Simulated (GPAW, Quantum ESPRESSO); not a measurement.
# SrCoO3 (Pm-3m): the O K absorption edge, part 3 of 4

Aim: the O K edge of SrCoO3 (Pm-3m) by two routes, a Lanczos recursion (XSpectra) and a sum over empty bands (GPAW), to see which features are robust.

Quantum ESPRESSO 7.5 and GPAW 26.7.0; core-hole supercells, plane-wave PAW LDA.

So far. Step 8 (Spectrum with XCH, O atom 3 (Quantum ESPRESSO)): The total-energy difference is 531.95 eV. One term is added: -8.83 eV, since the hole is spin-paired here and a spin-polarised one costs that much less in the free atom (computed apart). The photon energy is then 523.12 eV. The functional leaves an error in such absolute values: in the free atom LDA prices this hole 4.1 eV below PBE (computed apart), and PBE is itself good to a few eV.

## (9) Another broadening

Level of this step: X-ray absorption near-edge structure, plane-wave PAW LDA, one-electron final states by a Lanczos continued fraction (Quantum ESPRESSO).

The final state's lifetime shortens with energy, so measured features broaden above the edge; the saved Lanczos coefficients are redrawn with a width that grows.

xspectra_plot.in reads:

```
&input_xspectra
   calculation='xanes_dipole', edge='K'
   prefix='x', outdir='tmp', xiabs=3, xe0=9.7211
   xonly_plot=.true., x_save_file='xanes.sav'
   xniter=3000, xcheck_conv=20, xerror=0.005
   xcoordcrys=.false., xepsilon(1)=1, xepsilon(2)=0, xepsilon(3)=0
/
&plot
   xnepoint=413, xemin=-10, xemax=45, terminator=.true., cut_occ_states=.true.
   gamma_mode='variable', gamma_energy(1)=4, gamma_energy(2)=25, gamma_value(1)=0.3, gamma_value(2)=2.5
/
&pseudos
   filecore='../O.wfc'
/
&cut_occ
   cut_desmooth=0.1, cut_stepl=0.05, cut_stepu=0.05, cut_ierror=1e-5
/
8 8 8 0 0 0
```

Command:

```bash
$ OMP_NUM_THREADS=1 xspectra.x -in xspectra_plot.in > xspectra_plot.out
```

Numbers of over 12 decimals in the logs are rounded to 6 here.

The program printed:

```text
     [... banner and references ...]
Reading input_file
     -------------------------------------------------------------------------

     calculation: xanes_dipole

     xonly_plot: TRUE
        => only the spectrum plot

     main plot parameters:
        cut_occ_states: TRUE
        gamma_mode:  variable
        -> first, constant up to point ( 4.00, 0.30) [eV]
        -> then, linear up to point (25.00, 2.50) [eV]
        -> finally, constant up to xemax
        xemin [eV]: -10.00
        xemax [eV]:  45.00
        xnepoint:  413
[...]
xemin [eV]: -10.00
        xemax [eV]:  45.00
        xnepoint:  413
        energy-dependent broadening parameter:
         -> first, constant up to point ( 4.00, 0.30) [eV]
         -> then, linear up to point (25.00, 2.50) [eV]
         -> finally, constant up to xemax
        Core level energy [eV]:  -543.1
         (from electron binding energy of neutral atoms in X-ray data booklet)

     Cross-section successfully written in xanes.dat

     -------------------------------------------------------------------------
                                END JOB XSpectra
     -------------------------------------------------------------------------
[key lines of the parts left out:]
Fermi level [eV]:  10.0851
```

Run time: 22 s. Hardware: 1 MPI rank of Arm Neoverse V1, shared host; peak memory 0.11 GiB.

With a Lorentzian half width 0.3 eV up to 4 eV, rising linearly to 2.5 eV at 25 eV, the maxima are 0.9 eV (0.90), 7.6 eV (1.66), 13.6 eV (1.76) and 21.5 eV (0.80).

## (10) Ground state of the crystal (GPAW)

The second program starts from its own ground state, on the same cell and functional.

scf.py reads:

```python
import numpy as np
from ase import Atoms
from ase.parallel import parprint, paropen
from gpaw import GPAW, PW, FermiDirac, Mixer, MixerDif, setup_paths
from gpaw.test import gen
setup_paths.insert(0, '.')
gen('O', name='nch1s', xcname='LDA', corehole=(1, 0, 0), write_xml=True)
from gpaw.mpi import world
world.barrier()

atoms = Atoms('SrCoO3',
    cell=[[3.8289, 0, 0],
     [0, 3.8289, 0],
     [0, 0, 3.8289]],
    scaled_positions=[[0, 0, 0],
     [0.5, 0.5, 0.5],
     [0.5, 0, 0.5],
     [0, 0.5, 0.5],
     [0.5, 0.5, 0]],
    magmoms=[0.0, 3.0, 0.0, 0.0, 0.0],
    pbc=True)
atoms.calc = calc = GPAW(legacy_gpaw=True, mode=PW(500), xc='LDA', setups={2: 'nch1s'},
    kpts={'size': (7, 7, 7), 'gamma': True}, occupations=FermiDirac(0.05),
    charge=0, mixer=MixerDif(0.05, 8, 50), maxiter=150,
    convergence={'density': 0.0001}, txt='scf.txt')
energy = atoms.get_potential_energy() + calc.get_reference_energy()
ef = calc.get_fermi_level()
out = dict(energy=energy, fermi=ef, forces=atoms.get_forces().tolist(), magmoms=atoms.get_magnetic_moments().tolist())
parprint(f'all-electron energy {energy:.4f} eV, Fermi level {ef:.4f} eV')
ev = np.array([[calc.get_eigenvalues(k, s) for k in range(len(calc.get_ibz_k_points()))] for s in range(calc.get_number_of_spins())])
out['homo'], out['lumo'], out['counts'] = ev[ev < ef].max(), ev[ev > ef].min(), sorted(set((ev < ef).sum((0, 2)).tolist()))
out['filled'] = (ev[:, 0] < ef).sum(1).tolist()
import json
with paropen('out.json', 'w') as f:
    json.dump(out, f)
```

Command:

```bash
$ OMP_NUM_THREADS=1 mpirun -n 4 gpaw python scf.py
```

The program printed:

```text
Input parameters:
  convergence: {density: 0.0001}
  kpts: {gamma: True,
         size: (7, 7, 7)}
  maxiter: 150
  mixer: {backend: pulay,
          beta: 0.05,
          method: difference,
          nmaxold: 8,
          weight: 50}
  mode: {ecut: 500.0,
         name: pw}
  occupations: {fixmagmom: False,
                name: fermi-dirac,
                width: 0.05}
  setups: {2: nch1s}

Initialize ...

[...]
2s(2) :    -0.872866     1.079797
*s    :     0.127134
2p(4) :    -0.337925     0.876472
*p    :     0.662075
*d    :     0.000000
--------------------------------

Diagonalizing with gridspacing h=0.050

state   all-electron     PAW
-------------------------------
2s:      -0.872866    -0.873954
2p:      -0.337925    -0.341740
*d:                    0.050276
*f:                    0.077289
-------------------------------
all-electron energy -130355.5640 eV, Fermi level 6.4791 eV
[key lines of the parts left out:]
Converged after 60 iterations.
Dipole moment: (-0.000000, 0.000000, 0.000000) |e|*Ang
Free energy:    -36.854796
Fermi level: 6.47913
```

The mesh shows no gap, so the system is treated as a metal and the core electron is put at the Fermi level (neutral cell).

Site moments (μB): 0.01, 1.96, 0.15, 0.15, 0.15.

## (11) Spectrum without a core hole, O atom 3 (GPAW)

Without a hole the spectrum is the empty density of states of the right symmetry on the absorber, weighted by matrix elements. It needs only the small cell and serves as the baseline. The data set with a hole of occupation 0 only carries the core orbital.

xas.py reads:

```python
import numpy as np
from ase import Atoms
from ase.parallel import parprint, paropen
from gpaw import GPAW, PW, FermiDirac, Mixer, MixerDif, setup_paths
from gpaw.test import gen
setup_paths.insert(0, '.')
gen('O', name='nch1s', xcname='LDA', corehole=(1, 0, 0), write_xml=True)
from gpaw.mpi import world
world.barrier()

atoms = Atoms('SrCoO3',
    cell=[[3.8289, 0, 0],
     [0, 3.8289, 0],
     [0, 0, 3.8289]],
    scaled_positions=[[0, 0, 0],
     [0.5, 0.5, 0.5],
     [0.5, 0, 0.5],
     [0, 0.5, 0.5],
     [0.5, 0.5, 0]],
    magmoms=[0.0, 3.0, 0.0, 0.0, 0.0],
    pbc=True)
atoms.calc = calc = GPAW(legacy_gpaw=True, mode=PW(500), xc='LDA', setups={2: 'nch1s'},
    kpts={'size': (9, 9, 9), 'gamma': True}, occupations=FermiDirac(0.1),
    charge=0, mixer=MixerDif(0.05, 8, 50), maxiter=150,
    convergence={'density': 0.0001}, txt='scf.txt')
energy = atoms.get_potential_energy() + calc.get_reference_energy()
ef = calc.get_fermi_level()
out = dict(energy=energy, fermi=ef, forces=atoms.get_forces().tolist(), magmoms=atoms.get_magnetic_moments().tolist())
parprint(f'all-electron energy {energy:.4f} eV, Fermi level {ef:.4f} eV')
ev = np.array([[calc.get_eigenvalues(k, s) for k in range(len(calc.get_ibz_k_points()))] for s in range(calc.get_number_of_spins())])
out['homo'], out['lumo'], out['counts'] = ev[ev < ef].max(), ev[ev > ef].min(), sorted(set((ev < ef).sum((0, 2)).tolist()))
out['filled'] = (ev[:, 0] < ef).sum(1).tolist()

from ase.units import Ha
from gpaw.xas import dipole_matrix_elements
nb = int(calc.get_number_of_electrons() / 2) + 42
top = nb
nscf = calc.fixed_density(kpts={'size': (6, 6, 6), 'gamma': True},
    convergence={'eigenstates': 1.0}, txt='nscf.txt')
nscf.diagonalize_full_hamiltonian(nbands=nb)
cell = atoms.cell.array
ops = [cell.T @ U.T @ np.linalg.inv(cell.T) for U in nscf.wfs.kd.symmetry.op_scc]
E = np.arange(-25, 34, 0.1)
fwhm = np.interp(E, [4, 25], [0.9, 3.5])
Y, X, zero, highest = 0, 0, 1e9, 1e9
for spin in range(nscf.get_number_of_spins()):
    wfs = nscf.wfs
    A = dipole_matrix_elements(wfs.setups[2])
    eps = np.zeros((wfs.kd.nibzkpts, nb))
    d = np.zeros((3, A.shape[1], wfs.kd.nibzkpts, nb), complex)
    for kpt in wfs.kpt_u:
        if kpt.s == spin and 2 in kpt.P_ani:
            eps[kpt.k] = kpt.eps_n * Ha
            d[:, :, kpt.k] = (kpt.weight * wfs.nspins / 2) ** 0.5 * np.inner(A, kpt.P_ani[2])
    world.sum(eps)
    world.sum(d)
    T = np.einsum('amkn,bmkn->abkn', d, d.conj()).real
    T = sum(np.einsum('ai,ijkn,bj->abkn', R, T, R) for R in ops) / len(ops)
    empty = eps > ef
    zero, highest = min(zero, eps[empty].min()), min(highest, eps[:, top - 1].min())
    lines = [(eps, T, empty)] if spin == 0 else lines + [(eps, T, empty)]
for eps, T, empty in lines:
    f = np.einsum('aakn->akn', T).reshape(3, -1)
    x = eps.ravel() - zero
    w = np.interp(x, E, fwhm) / 2.35482
    g = np.exp(-0.5 * ((E[:, None] - x) / w) ** 2) / (w * (2 * np.pi) ** 0.5)
    Y = Y + (f * empty.ravel()) @ g.T
    X = X + (f * ~empty.ravel()) @ g.T
out.update(E=E.round(2).tolist(), xas=Y.tolist(), xes=X.tolist(), zero=zero, valid=highest - zero, nk=len(eps), nb=nb)
for i in range(0, len(E), 10):
    parprint(f'{E[i]:7.2f}', *(f'{v:10.3e}' for v in Y[:, i]))
import json
with paropen('out.json', 'w') as f:
    json.dump(out, f)
```

Command:

```bash
$ OMP_NUM_THREADS=1 mpirun -n 4 gpaw python xas.py
```

The program printed:

```text
Input parameters:
  convergence: {density: 0.0001}
  kpts: {gamma: True,
         size: (9, 9, 9)}
  maxiter: 150
  mixer: {backend: pulay,
          beta: 0.05,
          method: difference,
          nmaxold: 8,
          weight: 50}
  mode: {ecut: 500.0,
         name: pw}
  occupations: {fixmagmom: False,
                name: fermi-dirac,
                width: 0.1}
  setups: {2: nch1s}

Initialize ...

[...]
2s:      -0.872866    -0.873954
2p:      -0.337925    -0.341740
*d:                    0.050276
*f:                    0.077289
-------------------------------
all-electron energy -130355.6031 eV, Fermi level 6.4804 eV
 -25.00 3.230e-252 2.733e-252 3.230e-252
 -24.00 1.806e-242 1.531e-242 1.806e-242
 -23.00 6.463e-233 5.473e-233 6.463e-233
 -22.00 1.480e-223 1.248e-223 1.480e-223
[...]
32.00  9.049e-05  7.679e-05  9.049e-05
  33.00  9.741e-05  7.712e-05  9.741e-05
[key lines of the parts left out:]
Converged after 52 iterations.
Dipole moment: (-0.000000, -0.000000, -0.000000) |e|*Ang
Free energy:    -36.931547
Fermi level: 6.48039
```

The O K spectrum, O atom 3, no core hole (energy from the lowest empty level; intensity scaled to a mean of 1 over the first 20 eV):

```csv
E (eV),intensity
-2.00,0.00
-1.25,0.00
-0.50,0.53
0.25,2.52
1.00,1.35
1.75,1.34
2.50,0.96
3.25,0.66
4.00,0.15
4.75,0.01
5.50,0.04
6.25,0.20
7.00,0.61
7.75,1.10
8.50,1.46
9.25,1.45
10.00,0.98
10.75,0.79
11.50,0.94
12.25,1.00
13.00,1.04
13.75,1.35
14.50,1.75
15.25,1.90
16.00,1.73
16.75,1.34
17.50,0.91
18.25,0.63
19.00,0.55
19.75,0.56
20.50,0.61
21.25,0.71
22.00,0.79
22.75,0.81
23.50,0.75
24.25,0.63
25.00,0.51
25.75,0.44
26.50,0.40
27.25,0.38
28.00,0.39
28.75,0.42
29.50,0.45
30.25,0.47
31.00,0.47
31.75,0.48
```

Main maxima below 24 eV (height): 0.3 eV (2.52), 1.7 eV (1.34), 8.9 eV (1.54), 15.2 eV (1.90) and 22.6 eV (0.82). 

The same matrix elements for filled bands give the O K emission of O atom 3 (ground-state approximation; energy from the lowest empty level, largest value 1):

```csv
E (eV),emission
-24.00,0.00
-23.25,0.00
-22.50,0.00
-21.75,0.00
-21.00,0.00
-20.25,0.00
-19.50,0.00
-18.75,0.00
-18.00,0.00
-17.25,0.00
-16.50,0.00
-15.75,0.00
-15.00,0.00
-14.25,0.00
-13.50,0.00
-12.75,0.00
-12.00,0.00
-11.25,0.00
-10.50,0.00
-9.75,0.00
-9.00,0.00
-8.25,0.00
-7.50,0.01
-6.75,0.11
-6.00,0.26
-5.25,0.43
-4.50,0.57
-3.75,0.32
-3.00,0.23
-2.25,0.55
-1.50,0.97
-0.75,0.74
0.00,0.17
0.75,0.01
1.50,0.00
2.25,0.00
3.00,0.00
```

Emission maxima: -4.6 eV (0.59) and -1.4 eV (1.00).

## (12) Supercell without a hole, the energy reference (GPAW)

Total energies of two programs can't be mixed, so the cell and mesh of GPAW's hole run get a reference energy of their own.

Edit scf.py of step 10 so:

```diff
@@ -10,15 +10,20 @@
 
-atoms = Atoms('SrCoO3',
-    cell=[[3.8289, 0, 0],
-     [0, 3.8289, 0],
-     [0, 0, 3.8289]],
+atoms = Atoms('Sr2Co2O6',
+    cell=[[3.8289, 0, 3.8289],
+     [0, 3.8289, 3.8289],
+     [0, -3.8289, 3.8289]],
     scaled_positions=[[0, 0, 0],
+     [0, 0.5, 0.5],
+     [0.5, 0.25, 0.75],
+     [0.5, 0.75, 0.25],
+     [0.5, 0, 0],
      [0.5, 0.5, 0.5],
+     [0, 0.5, 0],
+     [0, 0, 0.5],
      [0.5, 0, 0.5],
-     [0, 0.5, 0.5],
      [0.5, 0.5, 0]],
-    magmoms=[0.0, 3.0, 0.0, 0.0, 0.0],
+    magmoms=[0.0, 0.0, 3.0, 3.0, 0.0, 0.0, 0.0, 0.0, 0.0, 0.0],
     pbc=True)
-atoms.calc = calc = GPAW(legacy_gpaw=True, mode=PW(500), xc='LDA', setups={2: 'nch1s'},
-    kpts={'size': (7, 7, 7), 'gamma': True}, occupations=FermiDirac(0.05),
+atoms.calc = calc = GPAW(legacy_gpaw=True, mode=PW(500), xc='LDA', setups={4: 'nch1s'},
+    kpts={'size': (5, 5, 5), 'gamma': True}, occupations=FermiDirac(0.1),
     charge=0, mixer=MixerDif(0.05, 8, 50), maxiter=150,
```

Command:

```bash
$ OMP_NUM_THREADS=1 mpirun -n 4 gpaw python scf.py
```

The program printed:

```text
Input parameters:
  convergence: {density: 0.0001}
  kpts: {gamma: True,
         size: (5, 5, 5)}
  maxiter: 150
  mixer: {backend: pulay,
          beta: 0.05,
          method: difference,
          nmaxold: 8,
          weight: 50}
  mode: {ecut: 500.0,
         name: pw}
  occupations: {fixmagmom: False,
                name: fermi-dirac,
                width: 0.1}
  setups: {4: nch1s}

Initialize ...

[...]
2s(2) :    -0.872866     1.079797
*s    :     0.127134
2p(4) :    -0.337925     0.876472
*p    :     0.662075
*d    :     0.000000
--------------------------------

Diagonalizing with gridspacing h=0.050

state   all-electron     PAW
-------------------------------
2s:      -0.872866    -0.873954
2p:      -0.337925    -0.341740
*d:                    0.050276
*f:                    0.077289
-------------------------------
all-electron energy -260711.1923 eV, Fermi level 6.4831 eV
[key lines of the parts left out:]
Converged after 76 iterations.
Dipole moment: (-0.000000, -0.000000, -0.000000) |e|*Ang
Free energy:    -73.851785
Fermi level: 6.48311
```

Reference energy: -260711.192 eV with the cores included.

(Part 3 of 4 ends here.)

[Banner, clock and machine lines of the logs are left out without a mark of their own.]

[Logs are printed without paths, hosts, clocks, repeated set-up lines and the standing remarks that a program may print on its own settings, such as how far it seeks lower states.]

[Hosts, paths, dates, database ids (printed as entryN), source tags and the programs' standing remarks are cut or masked in the printed files.]

[Lists of maxima count a maximum above −3 eV only where it reaches 4 % of the highest in the window and stands out from its surroundings by 2 % of it (1.5 % where it reaches 55 %); shoulders and weaker maxima are passed over, and of the rest the first, up to two pre-edge ones and the few strongest are named.]
